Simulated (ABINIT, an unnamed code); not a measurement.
# YB6 (Pm-3m): zone-centre phonons, part 2 of 3

Aim: the zone-centre modes of YB6 (Pm-3m).

ABINIT 10.8.3; DFT LDA, scalar-relativistic, plane waves, JTH PAW pseudopotentials.

So far. Step 3 (Ground state): The cell stands at -0.23 GPa: the relaxation ran with a smoothed and higher cutoff, and the difference is a stress of the finite basis. The relaxed cell has a = 4.042 Å (conventional setting).

The database entry behind the starting cell differs from later determinations by our own check (about 0.3 % long, ideal inner coordinate), so it need not match the best structure at ambient conditions.

### 4. Zone-centre response

At q = 0 one unit cell holds all displacements. The response is solved for single atoms along the cell's directions, and symmetry skips those that follow from others. The crystal is treated as a metal, which screens a static field, so no field response is asked.

File dfpt_gamma.abi:

```

# common to the responses
getwfk_filepath "gso_WFK"
kptopt 2
nqpt 1
qpt 0.0 0.0 0.0
asr 0
chneut 0

# displacements
rfphon 1
rfatpol 1 7
rfdir 1 1 1
tolvrs 1.0d-10
prtwf 0

# basis, mesh and filling
ecut 18.0
pawecutdg 36.0
ngkpt 6 6 6
nshiftk 1
shiftk 0.0 0.0 0.0
istwfk *1
occopt 7
tsmear 0.01
nband 22
nstep 100
diemac 1000000.0
prtebands 0
prtgsr 0

# cell and atoms
acell 7.637732909 7.637732909 7.637732909
rprim 
    1.0 0.0 0.0
    0.0 1.0 0.0
    0.0 0.0 1.0
ntypat 2
znucl 39 5
natom 7
typat 1 2 2 2 2 2 2
xred 
    0.0 0.0 0.0
    0.1989556300 0.5 0.5
    0.5 0.1989556300 0.5
    0.8010443699 0.5 0.5
    0.5 0.8010443699 0.5
    0.5 0.5 0.1989556300
    0.5 0.5 0.8010443699
pp_dirpath "./pseudo"
pseudos "Y.xml, B.xml"
```

Run with:

```bash
$ OMP_NUM_THREADS=1 mpirun -n 4 abinit dfpt_gamma.abi > dfpt_gamma.log
```

Numbers of over 12 decimals in the logs are rounded to 6 here.

dfpt_gamma.abo, the main output file:

```text
[banners, grids, parts of the stress and lines that vanish by symmetry left out]
- input  file    -> dfpt_gamma.abi
- output file    -> dfpt_gamma.abo
- root for input  files -> dfpt_gammai
- root for output files -> dfpt_gammao

-   ./pseudo/Y.xml
-   ./pseudo/B.xml
 Symmetries : space group Pm -3 m (#221); Bravais cP (primitive cubic)
================================================================================
 Values of the parameters that define the memory need of the present run (RF).
     intxc =       0      iscf =       7    lmnmax =      18     lnmax =       6
     mgfft =      30  mpssoang =       3    mqgrid =    3001     natom =       7
  nloc_mem =       2    nspden =       1   nspinor =       1    nsppol =       1
      nsym =      48    n1xccc =       1    ntypat =       2    occopt =       7
   xclevel =       1
-    mband =          22        mffmem =           1         mkmem =          28
-   mkqmem =          28        mk1mem =          28           mpw =        1647
      nfft =       27000          nkpt =         112
- my_mband =          22
Pmy_natom=         2
================================================================================
================================================================================

--------------------------------------------------------------------------------
------------- Echo of variables that govern the present computation ------------
--------------------------------------------------------------------------------
-
- outvars: echo of selected default values
-   iomode0 =  0 , fftalg0 =312 , wfoptalg0 = 10
-
- outvars: echo of global parameters not present in the input file
-  max_nthreads =    1
-
 -outvars: echo values of preprocessed input variables
 [... echo left out ...]
================================================================================

 chkinp: Checking input parameters for consistency.

[...]
== DATASET  1 ==================================================================
-   mpi_nproc: 4, omp_nthreads: 1 (-1 if OMP is not activated)

--- !DatasetInfo
iteration_state: {dtset: 1, }
dimensions: {natom: 7, nkpt: 112, mband: 22, nsppol: 1, nspinor: 1, nspden: 1, mpw: 1647, }
cutoff_energies: {ecut:  18.0, pawecutdg:  36.0, }
electrons: {nelect:   2.90000000E+01, charge:   0.00000000E+00, occopt:   7.00000000E+00, tsmear:   1.00000000E-02, }
meta: {optdriver: 1, rfphon: 1, }
...

 mkfilename: getwfk from: gso_WFK

 Real(R)+Recip(G) space primitive vectors, cartesian coordinates (Bohr,Bohr^-1):
 R(1)=  7.6377329  0.0000000  0.0000000  G(1)=  0.1309289  0.0000000  0.0000000
 R(2)=  0.0000000  7.6377329  0.0000000  G(2)=  0.0000000  0.1309289  0.0000000
 R(3)=  0.0000000  0.0000000  7.6377329  G(3)=  0.0000000  0.0000000  0.1309289
 Unit cell volume ucvol=  4.4554687E+02 bohr^3
 Angles (23,13,12)=  9.00000000E+01  9.00000000E+01  9.00000000E+01 degrees
 setup1 : take into account q-point for computing boxcut.

 Coarse grid specifications (used for wave-functions):

 getcut: wavevector=  0.0000  0.0000  0.0000  ngfft=  30  30  30
         ecut(hartree)=     18.000   => boxcut(ratio)=   2.05663

 Fine grid specifications (used for densities):

 getcut: wavevector=  0.0000  0.0000  0.0000  ngfft=  45  45  45
         ecut(hartree)=     36.000   => boxcut(ratio)=   2.13291

--- Pseudopotential description ------------------------------------------------
- pspini: atom type   1  psp file is ./pseudo/Y.xml

- pspini: atom type   2  psp file is ./pseudo/B.xml

   1.13607860E+03                                ecore*ucvol(ha*bohr**3)
--------------------------------------------------------------------------------

 ==>  initialize data related to q vector <==

 The list of irreducible perturbations for this q vector is:
    1)    idir= 1    ipert=   1
    2)    idir= 1    ipert=   2
    3)    idir= 2    ipert=   2

[...]
The perturbation idir=   2  ipert=   1 is
 symmetric of a previously calculated perturbation.
 So, its SCF calculation is not needed.

 The perturbation idir=   3  ipert=   1 is
 symmetric of a previously calculated perturbation.
 So, its SCF calculation is not needed.

 The perturbation idir=   3  ipert=   2 is
 symmetric of a previously calculated perturbation.
 So, its SCF calculation is not needed.

 The perturbation idir=   1  ipert=   3 is
 symmetric of a previously calculated perturbation.
 So, its SCF calculation is not needed.

[...]
The perturbation idir=   2  ipert=   7 is
 symmetric of a previously calculated perturbation.
 So, its SCF calculation is not needed.

 The perturbation idir=   3  ipert=   7 is
 symmetric of a previously calculated perturbation.
 So, its SCF calculation is not needed.

--------------------------------------------------------------------------------
 Perturbation wavevector (in red.coord.)   0.000000  0.000000  0.000000
 Perturbation : displacement of atom   1   along direction   1
 Found     8 symmetries that leave the perturbation invariant.

[...]
dfpt_looppert : total number of electrons, from k and k+q
  fully or partially occupied states are    2.900000E+01 and    2.900000E+01.
 Initialisation of the first-order wave-functions :
  ireadwf=   0

--- !BeginCycle
iteration_state: {dtset: 1, }
solver: {iscf: 7, nstep: 100, nline: 4, wfoptalg: 10, }
tolerances: {tolvrs: 1.00E-10, }
...

     iter   2DEtotal(Ha)        deltaE(Ha) residm    vres2
-ETOT  1   987.30801958708     -6.790E+02 7.264E+00 3.978E+06
 ETOT  2   31.288202606773     -9.560E+02 1.386E+00 1.668E+05
 ETOT  3   2.838336     -2.845E+01 7.141E-01 1.138E+04
 ETOT  4   1.017346     -1.821E+00 1.281E-01 4.707E+01
 ETOT  5   1.000890     -1.646E-02 2.743E-03 1.362E+01
[...]
At SCF step   12       vres2   =  4.71E-11 < tolvrs=  1.00E-10 =>converged.
[...]
Mean square residual over all n,k,spin=   17.628E-13; max=  58.757E-11

 Fourteen components of 2nd-order total energy (hartree) are
 1,2,3: 0th-order hamiltonian combined with 1st-order wavefunctions
     kin0=   4.03070609E+02 eigvalue=   1.22828477E+02  local=  -2.69287639E+02
 4,5,6: 1st-order hamiltonian combined with 1st and 0th-order wfs
 loc psp =  -2.73444581E+03  Hartree=   5.39006145E+02     xc=  -1.01513510E+02
 note that "loc psp" includes a xc core correction that could be resolved
 7,8,9: eventually, occupation + non-local contributions
    edocc=   3.56787960E+02     enl0=   1.31282879E+02   enl1=  -1.12993404E+02
 10: eventually, PAW "on-site" Hxc contribution: epaw1=  -5.50475379E-03
 1-10 gives the relaxation energy (to be shifted if some occ is /=2.0)
   erelax=  -1.66526980E+03
 11,12,13 Non-relaxation  contributions : frozen-wavefunctions and Ewald
 fr.local=   1.13165019E+03 fr.nonlo=   3.98448412E+02  Ewald=   1.08589875E+02
 14,15 Frozen wf xc core corrections (1) and (2)
 frxc 1  =  -7.60980945E+01  frxc 2 =   1.03678432E+02
 16 Contribution from 1st-order change of wavefunctions overlap
 eovl1 =  -2.41547956E+02
 Resulting in :
 2DEtotal=    0.9990139504E+00 Ha. Also 2DEtotal=    0.271845544697E+02 eV
    (2DErelax=   -1.6652698017E+03 Ha. 2DEnonrelax=    1.6662688156E+03 Ha)
    (  non-var. 2DEtotal :    1.0012507330E+00 Ha)

[...]
Perturbation wavevector (in red.coord.)   0.000000  0.000000  0.000000
 Perturbation : displacement of atom   2   along direction   1
 Found     8 symmetries that leave the perturbation invariant.

[...]
dfpt_looppert : total number of electrons, from k and k+q
  fully or partially occupied states are    2.900000E+01 and    2.900000E+01.
 Initialisation of the first-order wave-functions :
  ireadwf=   0

--- !BeginCycle
iteration_state: {dtset: 1, }
solver: {iscf: 7, nstep: 100, nline: 4, wfoptalg: 10, }
tolerances: {tolvrs: 1.00E-10, }
...

     iter   2DEtotal(Ha)        deltaE(Ha) residm    vres2
-ETOT  1   132.90624666085     -2.930E+01 8.122E-01 4.598E+05
[...]
At SCF step   13       vres2   =  5.33E-12 < tolvrs=  1.00E-10 =>converged.
[...]
Mean square residual over all n,k,spin=   14.929E-15; max=  54.547E-13

 Fourteen components of 2nd-order total energy (hartree) are
 1,2,3: 0th-order hamiltonian combined with 1st-order wavefunctions
     kin0=   1.48270683E+02 eigvalue=  -9.84209793E+00  local=  -6.58571687E+01
 4,5,6: 1st-order hamiltonian combined with 1st and 0th-order wfs
 loc psp =  -1.44458029E+02  Hartree=   4.20804298E+01     xc=  -8.78033438E+00
 note that "loc psp" includes a xc core correction that could be resolved
 7,8,9: eventually, occupation + non-local contributions
    edocc=   7.43620973E+00     enl0=   2.27779577E+01   enl1=  -1.27754150E+02
 10: eventually, PAW "on-site" Hxc contribution: epaw1=   3.57306687E-02
 1-10 gives the relaxation energy (to be shifted if some occ is /=2.0)
   erelax=  -1.36090769E+02
 11,12,13 Non-relaxation  contributions : frozen-wavefunctions and Ewald
 fr.local=  -1.99049177E+01 fr.nonlo=   8.06131840E+01  Ewald=   1.02227387E+02
 14,15 Frozen wf xc core corrections (1) and (2)
 frxc 1  =  -5.72361951E-01  frxc 2 =  -1.60037187E-01
 16 Contribution from 1st-order change of wavefunctions overlap
 eovl1 =   1.47136435E-02
 Resulting in :
 2DEtotal=    0.2611248467E+02 Ha. Also 2DEtotal=    0.710556906064E+03 eV
    (2DErelax=   -1.3609076923E+02 Ha. 2DEnonrelax=    1.6220325389E+02 Ha)
    (  non-var. 2DEtotal :    2.6111878008E+01 Ha)

[...]
Perturbation wavevector (in red.coord.)   0.000000  0.000000  0.000000
 Perturbation : displacement of atom   2   along direction   2
 Found     2 symmetries that leave the perturbation invariant.

--------------------------------------------------------------------------------

--------------------------------------------------------------------------------

 dfpt_looppert : total number of electrons, from k and k+q
  fully or partially occupied states are    2.900000E+01 and    2.900000E+01.
 Initialisation of the first-order wave-functions :
  ireadwf=   0

--- !BeginCycle
iteration_state: {dtset: 1, }
solver: {iscf: 7, nstep: 100, nline: 4, wfoptalg: 10, }
tolerances: {tolvrs: 1.00E-10, }
...

     iter   2DEtotal(Ha)        deltaE(Ha) residm    vres2
-ETOT  1   78.603713967647     -4.833E+01 4.818E-01 3.250E+05
[...]
ETOT 10   8.464479     -3.113E-10 2.835E-08 1.594E-09
 ETOT 11   8.464479     -1.282E-10 4.360E-09 7.183E-11

 At SCF step   11       vres2   =  7.18E-11 < tolvrs=  1.00E-10 =>converged.
[...]
Mean square residual over all n,k,spin=   83.441E-13; max=  43.605E-10

 Fourteen components of 2nd-order total energy (hartree) are
 1,2,3: 0th-order hamiltonian combined with 1st-order wavefunctions
     kin0=   1.25467253E+02 eigvalue=  -9.05764410E+00  local=  -4.45815724E+01
 4,5,6: 1st-order hamiltonian combined with 1st and 0th-order wfs
 loc psp =  -1.39679248E+02  Hartree=   3.68774236E+01     xc=  -8.63776800E+00
 note that "loc psp" includes a xc core correction that could be resolved
 7,8,9: eventually, occupation + non-local contributions
    edocc=   6.81114971E+00     enl0=   1.22911419E+01   enl1=  -9.79472505E+01
 10: eventually, PAW "on-site" Hxc contribution: epaw1=  -1.08660425E-02
 1-10 gives the relaxation energy (to be shifted if some occ is /=2.0)
   erelax=  -1.18467381E+02
 11,12,13 Non-relaxation  contributions : frozen-wavefunctions and Ewald
 fr.local=   5.98822514E+01 fr.nonlo=   5.40119156E+01  Ewald=   1.30530509E+01
 14,15 Frozen wf xc core corrections (1) and (2)
 frxc 1  =  -6.13088049E-01  frxc 2 =   5.97730099E-01
 16 Contribution from 1st-order change of wavefunctions overlap
 eovl1 =   3.45354323E-01
 Resulting in :
 2DEtotal=    0.8464479232E+01 Ha. Also 2DEtotal=    0.230330213766E+03 eV
    (2DErelax=   -1.1846738073E+02 Ha. 2DEnonrelax=    1.2693185997E+02 Ha)
    (  non-var. 2DEtotal :    8.4639650597E+00 Ha)

[...]
---- first-order wavefunction calculations are completed ----

 ==> Compute Derivative Database <==

 [... matrices left out ...]
  Phonon wavevector (reduced coordinates) :  0.00000  0.00000  0.00000
 Phonon energies in Hartree :
   2.117454E-05  2.117454E-05  2.117454E-05  4.970950E-04  4.970950E-04
   4.970950E-04  2.427118E-03  2.427118E-03  2.427118E-03  2.535263E-03
   2.535263E-03  2.535263E-03  3.353306E-03  3.353306E-03  3.353306E-03
   4.107347E-03  4.107347E-03  4.107347E-03  5.595855E-03  5.595855E-03
   6.346422E-03
 Phonon frequencies in cm-1    :
-  4.647275E+00  4.647275E+00  4.647275E+00  1.090998E+02  1.090998E+02
-  1.090998E+02  5.326909E+02  5.326909E+02  5.326909E+02  5.564259E+02
-  5.564259E+02  5.564259E+02  7.359655E+02  7.359655E+02  7.359655E+02
-  9.014584E+02  9.014584E+02  9.014584E+02  1.228148E+03  1.228148E+03
-  1.392879E+03

== END DATASET(S) ==============================================================
================================================================================

 -outvars: echo values of variables after computation
            acell      7.6377329090E+00  7.6377329090E+00  7.6377329090E+00 Bohr
           etotal      8.4644792325E+00
            fcart      0.0000000000E+00  0.0000000000E+00  0.0000000000E+00
           strten      0.0000000000E+00  0.0000000000E+00  0.0000000000E+00
================================================================================
```

Numbers from this step:

```yaml
largest_acoustic_frequency_at_the_zone_centre_before_the_sum_rule: 4.65 cm⁻¹
highest_optical_zone_centre_mode_no_lo_to_term: 1393 cm⁻¹
lowest_optical_zone_centre_mode: 109.1 cm⁻¹
```

The acoustic modes at Γ come out as far as 4.7 cm⁻¹ from zero, where they should vanish, a small numerical error.

### 5. Zone-centre analysis

anaddb reads the merged derivatives and imposes the acoustic sum rule.

File anaddb.abi:

```
ddb_filepath "gamma_DDB"
output_file "anaddb.abo"
outdata_prefix "anaddb"
asr 1
chneut 1
enunit 2
eivec 1
nph1l 1
qph1l 0.0 0.0 0.0 1.0
```

File mrgddb.in:

```
gamma_DDB
merged
1
dfpt_gammao_DDB
```

Run with:

```bash
$ mrgddb < mrgddb.in > mrgddb.log
$ OMP_NUM_THREADS=1 anaddb anaddb.abi > anaddb.log
```

anaddb.abo, the main output file:

```text
[banners, grids, parts of the stress and lines that vanish by symmetry left out]
-outvars_anaddb: echo values of input variables ----------------------

 Miscellaneous information :
[...]
Phonon wavevector (reduced coordinates) :  0.00000  0.00000  0.00000
 Phonon energies in Hartree :
[...]
Phonon energies in meV     :
-  0.000000E+00  0.000000E+00  0.000000E+00  1.351332E+01  1.351332E+01
-  1.351332E+01  6.605069E+01  6.605069E+01  6.605069E+01  6.899323E+01
-  6.899323E+01  6.899323E+01  9.125204E+01  9.125204E+01  9.125204E+01
-  1.117607E+02  1.117607E+02  1.117607E+02  1.522631E+02  1.522631E+02
-  1.726880E+02
 Phonon frequencies in cm-1    :
-  0.000000E+00  0.000000E+00  0.000000E+00  1.089923E+02  1.089923E+02
-  1.089923E+02  5.327348E+02  5.327348E+02  5.327348E+02  5.564679E+02
-  5.564679E+02  5.564679E+02  7.359973E+02  7.359973E+02  7.359973E+02
-  9.014106E+02  9.014106E+02  9.014106E+02  1.228085E+03  1.228085E+03
-  1.392823E+03
 Phonon frequencies in Thz     :
-  0.000000E+00  0.000000E+00  0.000000E+00  3.267507E+00  3.267507E+00
-  3.267507E+00  1.597099E+01  1.597099E+01  1.597099E+01  1.668249E+01
-  1.668249E+01  1.668249E+01  2.206464E+01  2.206464E+01  2.206464E+01
-  2.702361E+01  2.702361E+01  2.702361E+01  3.681705E+01  3.681705E+01
-  4.175578E+01
 Phonon energies in Kelvin  :
-  0.000000E+00  0.000000E+00  0.000000E+00  1.568156E+02  1.568156E+02
-  1.568156E+02  7.664865E+02  7.664865E+02  7.664865E+02  8.006331E+02
-  8.006331E+02  8.006331E+02  1.058936E+03  1.058936E+03  1.058936E+03
-  1.296929E+03  1.296929E+03  1.296929E+03  1.766940E+03  1.766940E+03
-  2.003961E+03
[...]
-  1  0.00000000E+00  0.00000000E+00  1.88879890E-03
-     0.00000000E+00  0.00000000E+00  0.00000000E+00
-  2  0.00000000E+00  0.00000000E+00  1.88875637E-03
-     0.00000000E+00  0.00000000E+00  0.00000000E+00
-  3  0.00000000E+00  0.00000000E+00  1.88875637E-03
-     0.00000000E+00  0.00000000E+00  0.00000000E+00
-  4  0.00000000E+00  0.00000000E+00  1.88875637E-03
-     0.00000000E+00  0.00000000E+00  0.00000000E+00
-  5  0.00000000E+00  0.00000000E+00  1.88875637E-03
-     0.00000000E+00  0.00000000E+00  0.00000000E+00
-  6  0.00000000E+00  0.00000000E+00  1.88875431E-03
-     0.00000000E+00  0.00000000E+00  0.00000000E+00
-  7  0.00000000E+00  0.00000000E+00  1.88875431E-03
-     0.00000000E+00  0.00000000E+00  0.00000000E+00
[...]
-  1  0.00000000E+00 -1.88879890E-03  0.00000000E+00
-     0.00000000E+00  0.00000000E+00  0.00000000E+00
-  2  0.00000000E+00 -1.88875637E-03  0.00000000E+00
-     0.00000000E+00  0.00000000E+00  0.00000000E+00
-  3  0.00000000E+00 -1.88875431E-03  0.00000000E+00
-     0.00000000E+00  0.00000000E+00  0.00000000E+00
-  4  0.00000000E+00 -1.88875637E-03  0.00000000E+00
-     0.00000000E+00  0.00000000E+00  0.00000000E+00
-  5  0.00000000E+00 -1.88875431E-03  0.00000000E+00
-     0.00000000E+00  0.00000000E+00  0.00000000E+00
-  6  0.00000000E+00 -1.88875637E-03  0.00000000E+00
-     0.00000000E+00  0.00000000E+00  0.00000000E+00
-  7  0.00000000E+00 -1.88875637E-03  0.00000000E+00
-     0.00000000E+00  0.00000000E+00  0.00000000E+00
[...]
-  5 -1.02696899E-06  0.00000000E+00 -1.72489738E-06
-     0.00000000E+00  0.00000000E+00  0.00000000E+00
-  6 -3.56169684E-03  1.72489738E-06  0.00000000E+00
-     0.00000000E+00  0.00000000E+00  0.00000000E+00
-  7  3.56169684E-03 -1.72489738E-06  0.00000000E+00
-     0.00000000E+00  0.00000000E+00  0.00000000E+00
[...]
-  1  0.00000000E+00  0.00000000E+00  0.00000000E+00
-     0.00000000E+00  0.00000000E+00  0.00000000E+00
-  2  0.00000000E+00  3.56169725E-03  1.02704760E-06
-     0.00000000E+00  0.00000000E+00  0.00000000E+00
-  3  3.56169725E-03  0.00000000E+00  1.62073466E-07
-     0.00000000E+00  0.00000000E+00  0.00000000E+00
[...]
-  6  0.00000000E+00  0.00000000E+00 -1.21879737E-03
-     0.00000000E+00  0.00000000E+00  0.00000000E+00
-  7  0.00000000E+00  0.00000000E+00  1.21879737E-03
-     0.00000000E+00  0.00000000E+00  0.00000000E+00
[...]
1.0  1.0  1.0  1.0  1.0  1.0  1.0  1.0  1.0  1.0  1.0  1.0  1.0  1.0  1.0  1.0
  1.0  1.0  1.0  1.0  1.0  1.0  1.0  1.0  1.0  1.0  1.0  1.0  1.0  1.0  1.0  1.0
-
```

Numbers from this step:

* lowest optical zone-centre mode: 109.0 cm⁻¹

(Part 2 of 3 ends here.)

[Host names and launcher messages were left out of these logs when they were recorded.]

[Logs are printed without paths, hosts, clocks, repeated set-up lines and the standing remarks that a program may print on its own settings, such as how far it seeks lower states.]

[Hosts, paths, dates, database ids (printed as entryN), source tags and the programs' standing remarks are cut or masked in the printed files.]
